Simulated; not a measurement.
Consider MnO2, space group P-3m1.

Symmetry: P-3m1, No. 164, trigonal system. Conventional cell: a = 2.857 Å, b = 2.857 Å, c = 4.601 Å, α = 90.00°, β = 90.00°, γ = 120.00°. Mn has 6 O at 1.90 Å nearest. Nearest to O lie 3 Mn at 1.90 Å. Farther neighbours and most contacts between anions are not listed.

```xyz
6
Lattice="2.8566 0.0000 0.0000 -1.4283 2.4739 0.0000 0.0000 0.0000 9.2027" Properties=species:S:1:pos:R:3 pbc="T T T"
Mn    0.0000    0.0000    2.3007
Mn    0.0000    0.0000    6.9021
O     1.4283    0.8246    1.3515
O     1.4283    0.8246    5.9528
O     0.0000    1.6492    3.2499
O     0.0000    1.6492    7.8513
```

Method: LDA with U = 4 eV on Mn d; plane-wave spin-polarised DFT, collinear, default PAW files, self-consistent single point. Settings: cutoff 420 eV, 12×12×4 k-mesh, Fermi-Dirac occupations, smearing width 0.02 eV, search for lower states off, initial order antiferro q=(0,0,1/2) +-, supercell matrix ([1, 0, 0], [0, 1, 0], [0, 0, 2]), start orbitals matrices of the lowest run so far, starting moments 4.5 -4.5 0 0 0 0 μB. Functional: LDA with U = 4 eV on Mn d. The cell is a computed entry of a database, at its computed volume; whether it is the phase that this substance takes at low temperature was not checked, so the results belong to this structure alone. The program's own search for lower states was off in the run that this rests on.

Give the site moment at this level of theory.

Opposed moments of equal size cancel, so the cell has no net moment. Symmetry leaves 2 kinds of site among the 6 atoms, and equivalent atoms carry values of equal size. Of the site moment by atom, the largest in size is 2.75 μB, on Mn1.

Site moment by atom:

```csv
atom,site moment (μB)
Mn1,2.75
Mn2,-2.75
O3,-0.09
O4,0.09
O5,-0.09
O6,0.09
```

Cost of the run (SCF, LDA+U, spin-polarised, MnO2, 6 atoms, k-mesh 12×12×4, cutoff 420 eV): 6.1 s of wall time on 2 threads of Arm Neoverse V2, shared host.

[Logs and program files are shortened in this print: banners, set-up blocks, solver, clock and traceback lines can be left out without a mark of their own.]

[Logs are printed without paths, hosts, clocks, repeated set-up lines and the standing remarks that a program may print on its own settings, such as how far it seeks lower states.]

[Hosts, paths, dates, database ids (printed as entryN), source tags and the programs' standing remarks are cut or masked in the printed files.]

[Where a cell is said to come from a database of computed structures, the database is the Materials Project.]
